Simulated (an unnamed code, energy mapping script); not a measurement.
# Spin model of CrI2 from collinear orders

Aim: the exchange couplings of CrI2 from the energies of a few collinear orders, and the ordering temperature that they give.

Main program and level: unnamed code; PBEsol; plane waves, collinear spin, no spin–orbit coupling.

In doubt: warnings of the run leave room for a lower electronic state (steps 2, 4, 6), so energies may not be the lowest and differences between runs may mislead.

## 1. The structure

It takes space group C2/m (No. 12, monoclinic). The conventional cell has a = 7.871 Å, b = 3.947 Å, c = 8.096 Å, α = 90.00°, β = 115.40°, γ = 90.00°. Nearest to Cr lie 6 I at 2.74 to 3.37 Å. Nearest to I lie 3 Cr at 2.74 to 3.37 Å. Farther neighbours and most contacts between anions are not listed.

Coordinates:

```cif
data_structure
_symmetry_space_group_name_H-M 'C2/m'
_symmetry_Int_Tables_number 12
_cell_length_a 7.8709
_cell_length_b 3.9470
_cell_length_c 8.0964
_cell_angle_alpha 90.000
_cell_angle_beta 115.397
_cell_angle_gamma 90.000
_cell_volume 227.21
loop_
_atom_site_label
_atom_site_type_symbol
_atom_site_symmetry_multiplicity
_atom_site_Wyckoff_symbol
_atom_site_fract_x
_atom_site_fract_y
_atom_site_fract_z
_atom_site_occupancy
Cr1 Cr 2 a 0.00000 0.00000 0.00000 1
I1 I 4 i 0.27636 0.00000 0.77674 1
```

The cell comes from a database of computed structures, and need not be the one that the compound takes in experiment.

No correction acts on the open shell here, which makes this the cheap baseline.

## 2. Order 1: parallel, cell A of 6 atoms

The parallel order is the zero of energy for this cell and mesh.

input.yaml

```yaml
crystal:
  lattice:
    - [-3.935452, 1.973483, 0.0]
    - [3.935452, 5.920449, 0.0]
    - [-0.462957, -1.973483, -7.313896]
  atoms:
    - { symbol: Cr, position: [0.5, 0.5, 0.0], spin: 3.0 }
    - { symbol: Cr, position: [0.0, 0.0, 0.0], spin: 3.0 }
    - { symbol: I, position: [0.4738245, 0.2498125, 0.223262] }
    - { symbol: I, position: [0.9738245, 0.7498125, 0.223262] }
    - { symbol: I, position: [0.5261755, 0.7501875, 0.776738] }
    - { symbol: I, position: [0.0261755, 0.2501875, 0.776738] }
magnetization:
  spin_polarized: true
kpoints:
  mp_grid: { grid: [6, 4, 4] }
hamiltonian:
  xc: pbesol
scf:
  occupations: { method: fermi_dirac, width: 0.05 }
output:
  eigenvalues: true
```

On the command line:

```console
> dft run input.yaml --threads 4 --pin off --max-ram 8192MiB --backend cpu --events-out ev --progress --plain --runs-dir out
```

Numbers of over 12 decimals in the logs are rounded to 6 here.

What it wrote:

```text
Engine: dft, aarch64-unknown-linux-gnu
Pseudopotentials: kind: paw
Pseudopotential: Cr, paw, valence charge 14, recommended cutoff 420 eV (normal), Cr.paw
Pseudopotential: I, paw, valence charge 17, recommended cutoff 420 eV (normal), I.paw
Functional definition: PBEsol
  exchange = pbesol_x
  correlation = pbesol_c
Crystal: 6 atoms, lattice volume = 227.215 Å³
Basis set: ecut = 420 eV, 4427 PW (Γ)
Bands: 62, of which v1, the nominal top of the filled ones, is band 48 counted from 1 (47 counted from 0)
Symmetry: 4 space group operations
Space group: C2/m (ITA 12), of the structure as read, at distance tolerance 6.1e-5 Å
Magnetic group: BNS 12.58 (UNI 65), of the structure as read, at distance tolerance 6.1e-5 Å
k-points: 52 of 96
Non-local potential: Cr, projectors of the file, l = 0: 3, l = 1: 2, l = 2: 3, l = 3: 1
Non-local potential: I, projectors of the file, l = 0: 2, l = 1: 2, l = 2: 2, l = 3: 2
PAW form: soft (Blöchl's): semilocal exchange-correlation on the pseudo side does not see the compensation charge
PAW frozen core: Cr, regenerated for the run's functional, and the local potential with it (the file was generated under x = pbe(κ = 0.804, μ = 0.219515), c = pbe(β = 0.066725))
PAW frozen core: I, regenerated for the run's functional, and the local potential with it (the file was generated under x = pbe(κ = 0.804, μ = 0.219515), c = pbe(β = 0.066725))
PAW one-centre angular grid: Cr, 590 points (default); XC on 64 Gauss nodes
PAW one-centre angular grid: I, 590 points (default); XC on 64 Gauss nodes
Initial density: superposition of atomic densities (chi_scale 0.1, normalization cell, long waves kept (reshape's long-wave potential 0.13 eV rms))
Starting moments: Σ|m| = 6 μB on 2 of 6 sites
Initial wavefunctions: pseudopotential atomic-orbital guess
Functional: x = pbesol(κ = 0.804, μ = 0.123457), c = pbesol(β = 0.046)
SCF iter   1: F=—  HF=-36430.461537 eV  |F-HF|=—  |Δ(HF+E_count)|=         —  Δρ=5.11e-2 (↑5.11e-2 ↓3.23e-2)  dr2=7.09e0  dr2_m=3.19e0  M=8.000 μB ∫|m|=8.574 μB  β_m=0.30  ethr=3.10e-3  ⟨swp⟩=7.6  Hψ=26568  notcnv=0  defer=63
Mixer restart at iter 1: flushing history
preconditioner: auto → Resta (q_TF=auto, 2.363 Å⁻¹)  ε∞=4.6  [insulator: Δε(μ)=0.189 eV  Ē_g=8.217 eV  σ=0.050 eV  W_gap=0.70  n_scr=52 (ndim 8)  ℏωp=15.6 eV  f_vac=0.179  D(μ)=0.41/eV (n_scr^D=0)  ε∞_Penn≈4.6]
spin=Collinear: Resta preconditioning applied to the charge; magnetization (m = ρ↑ − ρ↓) channel mixes plain (no charge-response kernel on spin).
SCF iter   2: F=—  HF=-36429.050239 eV  |F-HF|=—  |Δ(HF+E_count)|=    1.41e0  Δρ=2.81e-2 (↑2.81e-2 ↓2.55e-2)  dr2=2.00e0  dr2_m=1.29e0  M=8.000 μB ∫|m|=8.530 μB  β_m=0.50  ethr=3.10e-3  ⟨swp⟩=3.0  Hψ=9270  notcnv=0  defer=582
SCF iter   3: F=—  HF=-36428.600618 eV  |F-HF|=—  |Δ(HF+E_count)|=   4.50e-1  Δρ=1.14e-2 (↑1.14e-2 ↓7.43e-3)  dr2=8.14e-2  dr2_m=1.72e-1  M=8.000 μB ∫|m|=8.608 μB  β_m=0.55  ethr=2.08e-3  ⟨swp⟩=2.8  Hψ=9281  notcnv=0  defer=582
SCF iter   4: F=—  HF=-36428.593975 eV  |F-HF|=—  |Δ(HF+E_count)|=   6.64e-3  Δρ=1.64e-3 (↑1.62e-3 ↓1.64e-3)  dr2=3.05e-2  dr2_m=1.68e-3  M=8.000 μB ∫|m|=8.597 μB  β_m=0.66  ethr=8.48e-5  ⟨swp⟩=2.8  Hψ=11410  notcnv=0  defer=582
SCF iter   5: F=—  HF=-36428.597504 eV  |F-HF|=—  |Δ(HF+E_count)|=   3.53e-3  Δρ=4.29e-4 (↑4.29e-4 ↓3.77e-4)  dr2=1.90e-3  dr2_m=9.27e-5  M=8.000 μB ∫|m|=8.607 μB  β_m=0.78  ethr=3.17e-5  ⟨swp⟩=2.1  Hψ=8773  notcnv=0  defer=584
SCF iter   6: F=—  HF=-36428.598361 eV  |F-HF|=—  |Δ(HF+E_count)|=   8.57e-4  Δρ=2.15e-4 (↑2.15e-4 ↓1.45e-4)  dr2=5.67e-4  dr2_m=5.11e-6  M=8.000 μB ∫|m|=8.612 μB  β_m=0.89  ethr=1.98e-6  ⟨swp⟩=2.0  Hψ=8418  notcnv=0  defer=584
SCF iter   7: F=—  HF=-36428.598798 eV  |F-HF|=—  |Δ(HF+E_count)|=   4.37e-4  Δρ=9.86e-5 (↑9.86e-5 ↓4.44e-5)  dr2=6.80e-5  dr2_m=2.67e-6  M=8.000 μB ∫|m|=8.610 μB  β_m=0.95  ethr=5.91e-7  ⟨swp⟩=2.0  Hψ=8132  notcnv=0  defer=584
SCF iter   8: F=—  HF=-36428.598881 eV  |F-HF|=—  |Δ(HF+E_count)|=   8.33e-5  Δρ=3.67e-5 (↑3.67e-5 ↓2.05e-5)  dr2=8.47e-6  dr2_m=2.53e-7  M=8.000 μB ∫|m|=8.610 μB  β_m=0.94  ethr=7.08e-8  ⟨swp⟩=2.0  Hψ=8261  notcnv=0  defer=583
SCF iter   9: F=—  HF=-36428.598891 eV  |F-HF|=—  |Δ(HF+E_count)|=   9.82e-6  Δρ=5.26e-6 (↑5.26e-6 ↓5.26e-6)  dr2=3.19e-7  dr2_m=1.99e-9  M=8.000 μB ∫|m|=8.611 μB  β_m=0.90  ethr=8.82e-9  ⟨swp⟩=2.6  Hψ=11984  notcnv=0  defer=583
SCF iter  10: F=—  HF=-36428.598892 eV  |F-HF|=—  |Δ(HF+E_count)|=   1.17e-6  Δρ=4.22e-6 (↑4.22e-6 ↓2.05e-6)  dr2=1.08e-7  dr2_m=4.20e-9  M=8.000 μB ∫|m|=8.611 μB  β_m=0.95  ethr=3.32e-10  ⟨swp⟩=2.0  Hψ=11273  notcnv=0  defer=583
SCF iter  11: F=-36428.598893 eV  HF=-36428.598893 eV  |F-HF|=1.37e-8  |Δ(HF+E_count)|=   2.35e-7  Δρ=8.10e-7 (↑8.10e-7 ↓5.56e-7)  dr2=4.19e-9  dr2_m=1.70e-10  M=8.000 μB ∫|m|=8.611 μB  ethr=1.04e-10  ⟨swp⟩=12.9  Hψ=25258  notcnv=0
SCF 1 converged in 11 iterations: F = -36428.598893 eV  dr2 = 4.19e-9
  greatest PAW one-centre occupation: 1.000 electrons in one spin orbital (limit 2), on the Cr atom at site 1 (counted from 0), in its partial waves of l = 0
WARN: an SCF from antiferromagnetic starting moments (-3.70, 3.70, 0.00, 0.00, 0.00, 0.00 Bohr magnetons, atom by atom) was not made, by what the run has read of turns of its moments that order reads lower: the deck asks for what bars it, or types moments that do (magnetization.spin_polarized, in the input reference, names some of the keys), or the run goes by scf.lower_state_search: light, the default, which as a rule tries one only behind a close that has lost an order of both signs, or on which an open d or half-filled 4f shell of a PAW file has lost a moment that was set nearer to Hund's than to what is left; [rest of the remark cut]
SCF converged after 11 iterations
Magnetization: 8.0000 μB (52.0000 up, 44.0000 down)
Absolute magnetization: 8.6124 μB (∫|ρ↑−ρ↓|, with the PAW one-centre terms)
Spin contamination: 0.1250 ħ² per cell (⟨S²⟩ above its minimum at these occupations)
Per-site moments (μB) at R_I (Å): [(3.633916, 1.132023), (3.633916, 1.132023), (-0.037981, 1.132023), (-0.037981, 1.132023), (-0.037981, 1.132023), (-0.037981, 1.132023)]
Free energy (F): -36428.598893 eV
Harris-Foulkes:  -36428.598893 eV  (|F-HF|=1.37e-8)
Internal energy: -36428.595792 eV  (E = F + TS)
E sigma→0 (E₀):  -36428.597343 eV
Entropy (-TS):   -0.003100 eV (-0.517 meV/atom)
Fermi energy:    5.993170 eV
--- Per-component energies (eV) ---
  E_band       = -2226.141804
  E_kinetic    = 1436.822159
  E_local      = -14188.643259  (includes V_loc(G=0)·N_el)
  E_nonlocal   = -179.483088
  E_hartree    = 6862.908115
  E_xc         = -777.777753
  E_vxc        = -857.983269  (∫ρ·V_xc dr)
  E_paw        = -21292.640105  (= ΣΔE_a)
  E_vpaw       = -2162.675767  (= ΣTr[D̂ρ^β])
  E_aug_tail   = 0.000700  (compensation charges beyond the density's cutoff)
  E_ewald      = -8291.751129
  E_core_change = 1.968567  (= ΣΔE_core)
  E_smearing   = -0.003100  (= −TS)
  E_closure    = 0.000000  (closes the sum)
  Σ components = -36428.598893   (vs F -36428.598893, Δ=0.00e0)
--- Band table (eV; the first three rows and the last of 104) ---
  k-point 0 ↑: bands = [... 44 lower, 4.2701, 4.5398, 4.5955, 4.6462, 4.7757, 4.8585, 5.7742, 5.8265, ... 10 higher]
  k-point 1 ↑: bands = [... 44 lower, 4.3041, 4.5565, 4.5960, 4.6463, 4.7795, 4.8612, 5.7943, 5.8189, ... 10 higher]
  k-point 2 ↑: bands = [... 44 lower, 4.3133, 4.5701, 4.5967, 4.6464, 4.7789, 4.8637, 5.7613, 5.8541, ... 10 higher]
  k-point 51 ↓: bands = [... 44 lower, 7.0098, 7.4061, 8.0461, 8.2172, 8.2272, 8.4600, 8.5184, 8.6339, ... 10 higher]
```

The job ended after 31 s (4 threads of Arm Neoverse V1, shared host; peak memory 1.3 GiB).

Reading the cycles: dr2 is the Hartree energy of the density residual (eV), the measure of convergence; HF is the Harris–Foulkes estimate of the energy, which meets the free energy F at convergence.

Spin moment in the sphere by atom:

```csv
atom,spin moment in the sphere (μB)
Cr1,3.63
Cr2,3.63
I3,-0.04
I4,-0.04
I5,-0.04
I6,-0.04
```

The run ends ferromagnetic.

## 3. Order 2: compensated +−, cell A of 6 atoms

This order reverses 2 of the 2 neighbours at 3.95 Å, 2 of the 4 neighbours at 4.40 Å and 2 of the 4 neighbours at 7.11 Å, counted for an average magnetic atom.

input.yaml, as its differences from that of step 2:

```diff
@@ -7,3 +7,3 @@
     - { symbol: Cr, position: [0.5, 0.5, 0.0], spin: 3.0 }
-    - { symbol: Cr, position: [0.0, 0.0, 0.0], spin: 3.0 }
+    - { symbol: Cr, position: [0.0, 0.0, 0.0], spin: -3.0 }
     - { symbol: I, position: [0.4738245, 0.2498125, 0.223262] }
```

What it wrote:

```text
[...]
Crystal: 6 atoms, lattice volume = 227.215 Å³
Basis set: ecut = 420 eV, 4427 PW (Γ)
Bands: 62, of which v1, the nominal top of the filled ones, is band 48 counted from 1 (47 counted from 0)
Symmetry: 2 space group operations
[...]
k-points: 52 of 96
[...]
Starting moments: Σ|m| = 6 μB on 2 of 6 sites
Starting magnetic order: antiferromagnet; a translation exchanges its spin sublattices: spin-degenerate at every k-point
[...]
SCF iter   1: F=—  HF=-36430.463601 eV  |F-HF|=—  |Δ(HF+E_count)|=         —  Δρ=4.15e-2 (↑4.15e-2 ↓4.15e-2)  dr2=7.21e0  dr2_m=2.96e0  M=0.000 μB ∫|m|=8.367 μB  β_m=0.30  ethr=3.10e-3  ⟨swp⟩=7.6  Hψ=13467  notcnv=0  defer=48
[...]
SCF iter  11: F=-36428.622934 eV  HF=-36428.622934 eV  |F-HF|=1.06e-8  |Δ(HF+E_count)|=   2.53e-7  Δρ=7.21e-7 (↑7.21e-7 ↓7.21e-7)  dr2=4.26e-9  dr2_m=2.03e-10  M=0.000 μB ∫|m|=8.459 μB  ethr=1.04e-10  ⟨swp⟩=13.4  Hψ=13594  notcnv=0
SCF 1 converged in 11 iterations: F = -36428.622934 eV  dr2 = 4.26e-9
[...]
SCF converged after 11 iterations
Magnetization: 0.0000 μB (48.0000 up, 48.0000 down)
Absolute magnetization: 8.4586 μB (∫|ρ↑−ρ↓|, with the PAW one-centre terms)
[...]
Per-site moments (μB) at R_I (Å): [(3.593699, 1.132023), (-3.593699, 1.132023), (-0.011601, 1.132023), (0.011601, 1.132023), (-0.011601, 1.132023), (0.011601, 1.132023)]
Free energy (F): -36428.622934 eV
[...]
Internal energy: -36428.621967 eV  (E = F + TS)
E sigma→0 (E₀):  -36428.622451 eV
Entropy (-TS):   -0.000967 eV (-0.161 meV/atom)
Fermi energy:    5.925016 eV
[...]
--- Band table (eV; the first three rows and the last of 104) ---
  k-point 0 ↑: bands = [... 44 lower, 4.5248, 4.6647, 4.9699, 5.5663, 6.7617, 7.5279, 7.6824, 8.2073, ... 10 higher]
  k-point 1 ↑: bands = [... 44 lower, 4.5485, 4.6779, 4.9705, 5.5760, 6.7029, 7.5406, 7.7039, 8.2070, ... 10 higher]
  k-point 2 ↑: bands = [... 44 lower, 4.5583, 4.6869, 4.9688, 5.5816, 6.6495, 7.5493, 7.7225, 8.1978, ... 10 higher]
  k-point 51 ↓: bands = [... 44 lower, 4.4827, 4.8788, 4.9132, 5.6459, 6.7474, 7.3841, 7.9369, 8.2468, ... 10 higher]
```

The job ended after 21 s (4 threads; peak memory 1.2 GiB).

Spin moment in the sphere by atom:

```csv
atom,spin moment in the sphere (μB)
Cr1,3.59
Cr2,-3.59
I3,-0.01
I4,0.01
I5,-0.01
I6,0.01
```

The run ends antiferromagnetic, 12.55 meV a magnetic atom below the parallel order of its cell.

## 4. Order 3: parallel, cell B of 6 atoms

A new cell needs its own zero of energy.

This run holds the same structure in another cell (a 4.403 → 3.947 Å, b 7.109 → 7.590 Å, c 7.590 → 7.871 Å, α 104.5 → 93.5°, β 93.6 → 90.0°, γ 97.0 → 105.1°).

input.yaml, the sections that differ from step 3:

```yaml
crystal:
  lattice:
    - [0.0, -3.946966, 0.0]
    - [0.462957, 1.973483, 7.313896]
    - [-7.870904, 0.0, 0.0]
  atoms:
    - { symbol: Cr, position: [0.5, 0.0, 0.5], spin: 3.0 }
    - { symbol: Cr, position: [0.0, 0.0, 0.0], spin: 3.0 }
    - { symbol: I, position: [0.888369, 0.776738, 0.612006] }
    - { symbol: I, position: [0.388369, 0.776738, 0.112006] }
    - { symbol: I, position: [0.611631, 0.223262, 0.887994] }
    - { symbol: I, position: [0.111631, 0.223262, 0.387994] }
kpoints:
  mp_grid: { grid: [7, 7, 4] }
# magnetization, hamiltonian, scf, output: as in step 3
```

What it wrote:

```text
[...]
Crystal: 6 atoms, lattice volume = 227.215 Å³
Basis set: ecut = 420 eV, 4441 PW (Γ)
Bands: 62, of which v1, the nominal top of the filled ones, is band 48 counted from 1 (47 counted from 0)
Symmetry: 8 space group operations
[...]
k-points: 60 of 196
[...]
Starting moments: Σ|m| = 6 μB on 2 of 6 sites
[...]
k-point 0 ↑: bands = [... 44 lower, 4.2502, 4.2694, 4.6462, 4.7757, 4.8217, 4.9776, 5.6719, 5.7741, ... 10 higher]
  k-point 1 ↑: bands = [... 44 lower, 4.2558, 4.2771, 4.7163, 4.8203, 5.0299, 5.0611, 5.5243, 5.6055, ... 10 higher]
  k-point 2 ↑: bands = [... 44 lower, 4.2663, 4.2663, 4.7957, 4.7957, 5.1547, 5.1547, 5.4291, 5.4291, ... 10 higher]
  k-point 59 ↓: bands = [... 44 lower, 7.6007, 7.7130, 8.0571, 8.0758, 8.1743, 8.1810, 8.3816, 8.5528, ... 10 higher]
[key lines of the parts left out:]
SCF converged after 10 iterations
Magnetization: 8.0000 μB (52.0000 up, 44.0000 down)
Free energy (F): -36428.598182 eV
Fermi energy:    5.997547 eV
```

Wall time 37 s (4 threads); peak memory 1.4 GiB.

The run ends ferromagnetic. For each magnetic atom its energy differs from the parallel run of the first cell by 0.28 meV, an error that one common reference would have brought in.

## 5. Order 4: compensated +−, cell B of 6 atoms

This order reverses 0 of the 2 neighbours at 3.95 Å, 4 of the 4 neighbours at 4.40 Å and 4 of the 4 neighbours at 7.11 Å, counted for an average magnetic atom.

input.yaml, as its differences from that of step 4:

```diff
@@ -7,3 +7,3 @@
     - { symbol: Cr, position: [0.5, 0.0, 0.5], spin: 3.0 }
-    - { symbol: Cr, position: [0.0, 0.0, 0.0], spin: 3.0 }
+    - { symbol: Cr, position: [0.0, 0.0, 0.0], spin: -3.0 }
     - { symbol: I, position: [0.888369, 0.776738, 0.612006] }
```

What it wrote:

```text
[...]
Crystal: 6 atoms, lattice volume = 227.215 Å³
Basis set: ecut = 420 eV, 4441 PW (Γ)
Bands: 62, of which v1, the nominal top of the filled ones, is band 48 counted from 1 (47 counted from 0)
Symmetry: 4 space group operations
[...]
k-points: 60 of 196
[...]
Starting moments: Σ|m| = 6 μB on 2 of 6 sites
[...]
k-point 0 ↑: bands = [... 44 lower, 4.2658, 4.7612, 5.1207, 5.5084, 6.6888, 7.1829, 8.1844, 8.1929, ... 10 higher]
  k-point 1 ↑: bands = [... 44 lower, 4.2696, 4.7857, 5.1889, 5.4501, 6.7002, 7.1781, 8.1771, 8.3084, ... 10 higher]
  k-point 2 ↑: bands = [... 44 lower, 4.2680, 4.8057, 5.1752, 5.4468, 6.7117, 7.1735, 8.1680, 8.3031, ... 10 higher]
  k-point 59 ↓: bands = [... 44 lower, 4.6232, 4.6847, 5.1523, 5.5013, 6.5802, 7.8393, 8.0372, 8.0576, ... 10 higher]
[key lines of the parts left out:]
SCF converged after 12 iterations
Magnetization: -0.0000 μB (48.0000 up, 48.0000 down)
Free energy (F): -36428.630270 eV
Fermi energy:    5.907146 eV
```

The job ended after 42 s (4 threads; peak memory 1.4 GiB).

The run ends antiferromagnetic, 16.64 meV a magnetic atom below the parallel order of its cell.

## 6. Order 5: parallel, cell C of 9 atoms

The parallel order again, as the reference for this cell.

input.yaml

```yaml
crystal:
  lattice:
    - [-3.935452, 1.973483, 0.0]
    - [0.462957, 1.973483, 7.313896]
    - [3.935452, 9.867415, 0.0]
  atoms:
    - { symbol: Cr, position: [0.666666667, 0.0, 0.666666667], spin: 3.0 }
    - { symbol: Cr, position: [0.333333333, 0.0, 0.333333333], spin: 3.0 }
    - { symbol: Cr, position: [0.0, 0.0, 0.0], spin: 3.0 }
    - { symbol: I, position: [0.723887, 0.776738, 0.499875] }
    - { symbol: I, position: [0.390553667, 0.776738, 0.166541667] }
    - { symbol: I, position: [0.057220333, 0.776738, 0.833208333] }
    - { symbol: I, position: [0.609446333, 0.223262, 0.833458333] }
    - { symbol: I, position: [0.276113, 0.223262, 0.500125] }
    - { symbol: I, position: [0.942779667, 0.223262, 0.166791667] }
magnetization:
  spin_polarized: true
kpoints:
  mp_grid: { grid: [6, 4, 3] }
hamiltonian:
  xc: pbesol
scf:
  occupations: { method: fermi_dirac, width: 0.05 }
output:
  eigenvalues: true
```

What it wrote:

```text
[...]
Crystal: 9 atoms, lattice volume = 340.822 Å³
Basis set: ecut = 420 eV, 6669 PW (Γ)
Bands: 92, of which v1, the nominal top of the filled ones, is band 72 counted from 1 (71 counted from 0)
Symmetry: 6 space group operations
[...]
k-points: 38 of 72
[...]
Starting moments: Σ|m| = 9 μB on 3 of 9 sites
[...]
k-point 0 ↑: bands = [... 68 lower, 4.6331, 4.6461, 4.6964, 4.6964, 4.7757, 4.9728, 4.9728, 5.7184, ... 16 higher]
  k-point 1 ↑: bands = [... 68 lower, 4.6116, 4.6641, 4.7103, 4.7344, 4.8713, 4.9312, 5.0750, 5.6052, ... 16 higher]
  k-point 2 ↑: bands = [... 68 lower, 4.6443, 4.6463, 4.7123, 4.7179, 4.7794, 4.9874, 4.9962, 5.6585, ... 16 higher]
  k-point 37 ↓: bands = [... 68 lower, 7.8322, 7.9159, 8.0260, 8.0882, 8.1819, 8.2068, 8.3879, 8.4456, ... 16 higher]
[key lines of the parts left out:]
SCF converged after 11 iterations
Magnetization: 12.0000 μB (78.0000 up, 66.0000 down)
Free energy (F): -54642.898357 eV
Fermi energy:    5.989838 eV
```

Wall time 50 s (4 threads); peak memory 1.9 GiB.

The run ends ferromagnetic. For each magnetic atom its energy differs from the parallel run of the first cell by 0.01 meV, an error that one common reference would have brought in.

## 7. Uncompensated ++− start in cell C (9 atoms)

This order reverses 1.33 of the 2 neighbours at 3.95 Å, 1.33 of the 4 neighbours at 4.40 Å and 2.67 of the 4 neighbours at 7.11 Å, counted for an average magnetic atom.

input.yaml, as its differences from that of step 6:

```diff
@@ -8,3 +8,3 @@
     - { symbol: Cr, position: [0.333333333, 0.0, 0.333333333], spin: 3.0 }
-    - { symbol: Cr, position: [0.0, 0.0, 0.0], spin: 3.0 }
+    - { symbol: Cr, position: [0.0, 0.0, 0.0], spin: -3.0 }
     - { symbol: I, position: [0.723887, 0.776738, 0.499875] }
```

What it wrote:

```text
[...]
Crystal: 9 atoms, lattice volume = 340.822 Å³
Basis set: ecut = 420 eV, 6669 PW (Γ)
Bands: 92, of which v1, the nominal top of the filled ones, is band 72 counted from 1 (71 counted from 0)
Symmetry: 2 space group operations
[...]
k-points: 38 of 72
[...]
Starting moments: Σ|m| = 9 μB on 3 of 9 sites
[...]
k-point 0 ↑: bands = [... 68 lower, 4.7024, 4.7037, 4.9138, 4.9827, 5.6326, 5.7245, 6.5365, 6.6920, ... 16 higher]
  k-point 1 ↑: bands = [... 68 lower, 4.6789, 4.7222, 4.9601, 5.0237, 5.6270, 5.6905, 6.4235, 6.6272, ... 16 higher]
  k-point 2 ↑: bands = [... 68 lower, 4.7032, 4.7262, 4.9160, 5.0047, 5.6534, 5.6770, 6.3879, 6.6486, ... 16 higher]
  k-point 37 ↓: bands = [... 68 lower, 4.9012, 5.6175, 6.5216, 7.3229, 7.7089, 7.9119, 8.0985, 8.1804, ... 16 higher]
[key lines of the parts left out:]
SCF converged after 12 iterations
Magnetization: 4.0000 μB (74.0000 up, 70.0000 down)
Free energy (F): -54642.925071 eV
Fermi energy:    5.976531 eV
```

Run time: 53 s. Hardware: 4 threads; peak memory 1.9 GiB.

The run ends ferrimagnetic, 9.49 meV a magnetic atom below the parallel order of its cell.

(Continued in part 2 of 2.)

[Logs and program files are shortened in this print: banners, set-up blocks, solver, clock and traceback lines can be left out without a mark of their own.]

[Logs are printed without paths, hosts, clocks, repeated set-up lines and the standing remarks that a program may print on its own settings, such as how far it seeks lower states.]

[Hosts, paths, dates, database ids (printed as entryN), source tags and the programs' standing remarks are cut or masked in the printed files.]

[Where a cell is said to come from a database of computed structures, the database is the Materials Project.]
